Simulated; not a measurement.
# Charge state 0 of V_B (site 1) in B (R-3m), part 2 of 2

Wanted: the geometry of V_B (site 1) at charge 0 in B (R-3m), and the states that it brings. We take a cell of 96 host atoms with 1 B taken out.

Plane-wave PAW DFT, PBEsol; relaxation and single points of a defect supercell.

So far: Starting point; Relaxing the atoms, PBEsol.

## (3) Single point

Level of this step: plane-wave PAW DFT, PBEsol; single point of a neutral defect supercell on the structure relaxed with PBEsol; PAW set soft_1.

Defect states can disperse in a cell of this size, so the energy is taken again at a 2×2×2 shifted mesh, on the relaxed structure. This run also reports how far each state near the gap is spread, and the spin density at the nuclei.

The sampling is now a 2×2×2 shifted mesh.

Input file q0_M1.point/input.yaml:

```yaml
crystal:
  checkpoint: "../q0_M1.relax.run"
  host: checkpoint
basis:
  ecutwfc: 420
  xc_grid: 2
hamiltonian:
  xc: pbesol
  pseudopotentials: { kind: paw, paw: { folder: soft_1 }, xc_functional: pbe }
kpoints:
  mp_grid: { grid: [2, 2, 2], shift: [0.5, 0.5, 0.5] }
magnetization:
  spin_polarized: true
  initial_magnetization: 1
  spin_locking: { lock_magnetization: hard }
scf:
  occupations: { method: fermi_dirac, width: 0.01 }
  max_iter: 80
output:
  forces: true
  eigenvalues: true
  charged_corrections:
    epsilon: [10.4, 10.4, 7.74]
    static_epsilon: [10.58, 10.58, 7.78]
    defect_position: [0.505309, 0.505309, 0.326912]
  eigenstates: { localisation: true }
  populations: true
  efg: {}
checkpoint:
  read: "../q0_M1.relax.run"
  write: "../q0_M1.point.run"
  compress: false
  write_wavefunctions: false
  write_every: 100000
```

Run with:

```console
> dft run input.yaml --threads 4 --pin off --max-ram 7536MiB --backend cpu --events-out ev --progress --plain --runs-dir out
```

Numbers of over 12 decimals in the logs are rounded to 6 here.

The program printed:

```text
[...]
crystal.checkpoint: the structure is that of <dir>, a `relax` run, at its step 8: its result, under pbesol at a charge of 0 e; 95 atoms read, 0 with a starting moment; crystal.structure_sha256 for this input is
[...]
Crystal: 95 atoms, lattice volume = 686.379 Å³
Basis set: ecut = 420 eV, 13449 PW (Γ), exchange–correlation on 144×144×144 points (8 copies of the dense FFT grid, shifted against one another)
Bands: 238, of which v1, the nominal top of the filled ones, is band 143 counted from 1 (142 counted from 0)
Symmetry: 1 space group operations
[...]
k-points: 4 of 8 (time reversal used)
[...]
Stability of the state it starts from, as read at its close in the collinear treatment: not read negative (Ritz values of 1 − χ₀K, real part plus size of imaginary part, from 1.2 to 2.4, by its mixing steps under no symmetry); [...]
Starting moments: Σ|m| = 1 μB on 95 of 95 sites; this step starts from the density that it was given
[...]
iter 1 solved again at ethr=1.00e-4 eV; its pass at ethr=3.10e-3 eV (dr2=2.86e-1 eV) is discarded
[...]
SCF iter   9: F=-14498.974217 eV  HF=-14498.974217 eV  |F-HF|=7.33e-10  |Δ(HF+E_count)|=   4.27e-9  Δρ=1.73e-7 (↑1.73e-7 ↓1.66e-7)  dr2=1.92e-9  dr2_m=4.55e-11  M=1.000 μB ∫|m|=1.038 μB  ethr=4.44e-12  ⟨swp⟩=3.0  Hψ=3142  notcnv=0
SCF 1 converged in 9 iterations: F = -14498.974217 eV  dr2 = 1.92e-9
[...]
SCF converged after 9 iterations
[...]
Magnetization: 1.0000 μB (143.0000 up, 142.0000 down)
Absolute magnetization: 1.0382 μB (∫|ρ↑−ρ↓|, with the PAW one-centre terms)
[...]
Per-site moments (μB) at R_I (Å): [(0.000605012, 0.687736), (0.00278539, 0.686932), (0.000612344, 0.687744), [... 92 left out ...]
Free energy (F): -14498.974217 eV
[...]
Internal energy: -14498.974109 eV  (E = F + TS)
E sigma→0 (E₀):  -14498.974163 eV
Entropy (-TS):   -0.000108 eV (-0.001 meV/atom)
Fermi energy:    9.208197 (↑ 9.616717, ↓ 8.920313) eV
[...]
--- Forces (eV/Å), atoms counted from 1 ---
  atom   1  B     -0.14950733     0.08311866    -0.03269413
  atom   2  B      0.00117621    -0.11760593     0.14038168
  [... 3 atoms left out ...]
  atom   6  B     -0.00314911     0.23228898     0.07788937
  [... 17 atoms left out ...]
  atom  24  B     -0.00042911    -0.11427416     0.20905866
  [... 10 atoms left out ...]
  atom  35  B     -0.42267077    -0.49587214     0.12078464
  [... 3 atoms left out ...]
  atom  39  B     -0.33598501     0.29517865     0.01201480
  [... 1 atom left out ...]
  atom  41  B      0.05715643    -0.08567792     0.20466341
  [... 3 atoms left out ...]
  atom  45  B     -0.10574157     0.18687550     0.31370457
  [... 12 atoms left out ...]
  atom  58  B      0.42855049    -0.49868552     0.12499455
  [... 2 atoms left out ...]
  atom  61  B      0.33360081     0.29756774     0.01782703
  [... 2 atoms left out ...]
  atom  64  B     -0.05764186    -0.08807467     0.20207310
  [... 14 atoms left out ...]
  atom  79  B     -0.00242479     0.23476739    -0.32368498
  [... 16 atoms left out ...]
  max |Σ_I F_I| component: 9.58e-6 eV/Å
--- PAW observables at the nuclei: V_zz in 10²¹ V/m², potentials from the cell's mean, atoms counted from 1 ---
  [... 10 lines on atoms farther from the defect left out ...]
  atom   6  B  V_zz =    +2.341705   η = 0.1965   by run symmetry: allowed
            electrostatic potential = -323.657993 V   contact ρ = 481.863724 e/Å³   contact ρ_s (e/Å³): all electrons +0.110840, valence +0.122230
  [... 34 lines on atoms farther from the defect left out ...]
  atom  24  B  V_zz =    +1.261355   η = 0.5694   by run symmetry: allowed
[...]
atom  35  B  V_zz =    +0.833900   η = 0.9846   by run symmetry: allowed
[...]
atom  39  B  V_zz =    +1.525046   η = 0.8678   by run symmetry: allowed
[...]
atom  41  B  V_zz =    -1.537664   η = 0.3048   by run symmetry: allowed
[...]
atom  45  B  V_zz =    +0.922457   η = 0.3098   by run symmetry: allowed
[...]
atom  58  B  V_zz =    +0.833093   η = 0.9545   by run symmetry: allowed
[...]
atom  61  B  V_zz =    +1.530328   η = 0.8598   by run symmetry: allowed
[...]
atom  64  B  V_zz =    -1.538249   η = 0.3035   by run symmetry: allowed
[...]
atom  79  B  V_zz =    +0.890725   η = 0.6543   by run symmetry: allowed
[...]
--- Band table (eV; the first three rows and the last of 8) ---
[...]
[... further k-points left out ...]
--- Löwdin populations: 95 sites ---
  site symbol       q [e]    m [muB]
     0      B      3.0376     0.0011
     1      B      3.0335     0.0067
  [... 3 atoms left out ...]
     5      B      2.7479     0.0354
  [... 17 atoms left out ...]
    23      B      2.8932    -0.0019
  [... 10 atoms left out ...]
    34      B      3.0458     0.0722
  [... 3 atoms left out ...]
    38      B      3.1090     0.0691
  [... 1 atom left out ...]
    40      B      3.0498    -0.0002
  [... 3 atoms left out ...]
    44      B      2.9148     0.0160
  [... 12 atoms left out ...]
    57      B      3.0465     0.0707
  [... 2 atoms left out ...]
    60      B      3.1085     0.0700
  [... 2 atoms left out ...]
    63      B      3.0497    -0.0001
  [... 14 atoms left out ...]
    78      B      2.9387     0.2082
  [... 16 atoms left out ...]
  spilling = 0.006306 (of n_electrons = 285.000000)
```

Run time: 2.2 min. Hardware: 4 threads of Arm Neoverse V1, shared host; peak memory 3.7 GiB.

Under PBEsol at a 2×2×2 shifted mesh the largest force component on this structure is 0.50 eV/Å, so it isn't at rest in these settings.

From eigenstates.tsv, first k-point; energies on the run's zero. The participation number counts the atoms that a state is spread over, of 95; bands count from 0.

```csv
spin,band,energy (eV),occupation,participation,largest share on,share
down,136,8.013,1.00,34.0,B89,0.07
down,137,8.136,1.00,54.7,B39,0.03
down,138,8.183,1.00,45.0,B30,0.04
down,139,8.416,1.00,27.0,B35,0.08
down,140,8.752,1.00,39.7,B19,0.03
down,141,8.862,1.00,21.1,B79,0.16
down,142,9.520,0.00,34.0,B35,0.07
down,143,9.860,0.00,15.8,B6,0.23
down,144,10.531,0.00,81.6,B31,0.02
down,145,10.590,0.00,68.4,B10,0.03
down,146,10.606,0.00,79.4,B91,0.02
up,137,8.115,1.00,51.7,B25,0.04
up,138,8.174,1.00,43.1,B30,0.04
up,139,8.373,1.00,27.1,B35,0.08
up,140,8.646,1.00,21.2,B79,0.16
up,141,8.744,1.00,39.6,B19,0.03
up,142,9.428,1.00,34.6,B35,0.07
up,143,9.806,0.00,14.4,B6,0.25
up,144,10.519,0.00,82.5,B31,0.02
up,145,10.581,0.00,68.7,B10,0.03
up,146,10.591,0.00,79.2,B91,0.03
up,147,10.830,0.00,83.0,B79,0.03
```

Valence electrons by atom (Löwdin), nearest atoms first, with the excess over far atoms of the same element, which can also hold differences between inequivalent host sites (the log counts sites from 0):

```csv
atom,distance from the centre (Å),electrons,excess
B39,1.56,3.109,0.120
B61,1.57,3.109,0.120
B6,1.66,2.748,-0.241
B35,1.81,3.046,0.057
B58,1.82,3.047,0.058
B79,1.87,2.939,-0.050
B24,2.68,2.893,-0.096
B41,2.77,3.050,0.061
```

The largest moments in the atoms' spheres: B79 0.09, B35 0.03, B58 0.03, B61 0.03, B39 0.03, B6 0.01 μB.

Isotropic hyperfine couplings from the contact spin densities (Fermi contact term with core polarisation, no dipolar part), the largest:

```csv
atom,isotope,distance from the centre (Å),contact spin density (e/Å³),A (MHz)
B79,11B,1.87,0.189,40.2
B6,11B,1.66,0.111,23.6
B35,11B,1.81,0.0660,14.0
B58,11B,1.82,0.0633,13.4
B84,11B,4.47,0.0475,10.1
B86,11B,4.47,0.0471,10.0
B5,11B,2.86,0.0369,7.9
B61,11B,1.57,0.0367,7.8
B4,11B,2.85,0.0361,7.7
B39,11B,1.56,0.0352,7.5
```

From the caveats of place-levels on the PBEsol run of this state at a 2×2×2 shifted mesh, each cut to its opening words:

- charge 0 (1 μB): its sublattices stand up to 0.0147 Å off the host's, which by the two runs' forces adds about -0.07 eV to its energy against the host's, and moves the band [...]
- charge 0 (1 μB): its displacements don't fall off away from the defect: farther atoms stand 0.015 Å off the host's places
- charge 0 (1 μB): its moments are held at its close (magnetization.spin_locking), by a field of 0.220 eV a Bohr magneton, and its energy and levels are of the state that this [...]

## (4) Summary of results

| Property | Result |
| --- | --- |
| charge | 0 |
| total moment | 1.00 μB, locked in the input |
| energy gained in the first finished relaxation of this state as set up | 2.85 eV, from the randomly displaced start |
| largest displacement from the ideal sites | 0.23 Å |
| atoms nearest to the centre | B 1.56, B 1.57, B 1.66, B 1.81, B 1.82, B 1.87 Å |
| states at the filling edge | highest filled above lowest empty |

At charge 0 the cell relaxes by 2.85 eV from its start (a figure that depends in part on that start) in its first finished relaxation; after the last one (PBEsol) atoms stand up to 0.23 Å from the ideal sites. place-levels (PBEsol) holds charge 0 at 1 μB. The energy fell by 2.854 eV from the randomly displaced start; against the sites as typed, B61 ends farthest off, by 0.23 Å, once the mean shift is taken out. Under PBEsol at a 2×2×2 shifted mesh, the highest filled level lies above the lowest empty one, over k-points or spin channels, under a smearing of 0.01 eV. Keep in mind: PBEsol makes the gap too small and tends to spread out bound carriers; force components of up to 0.50 eV/Å remain in a run at the final settings.

[Logs are printed without paths, hosts, clocks, repeated set-up lines and the standing remarks that a program may print on its own settings, such as how far it seeks lower states.]

[Hosts, paths, dates, database ids (printed as entryN), source tags and the programs' standing remarks are cut or masked in the printed files.]

[A defect's name tells the site on which it was built; relaxed atoms can leave that site.]

[For some hosts the program warned that the k-mesh of the response run may be too coarse for force constants and the static dielectric constant; such warnings are not shown here.]
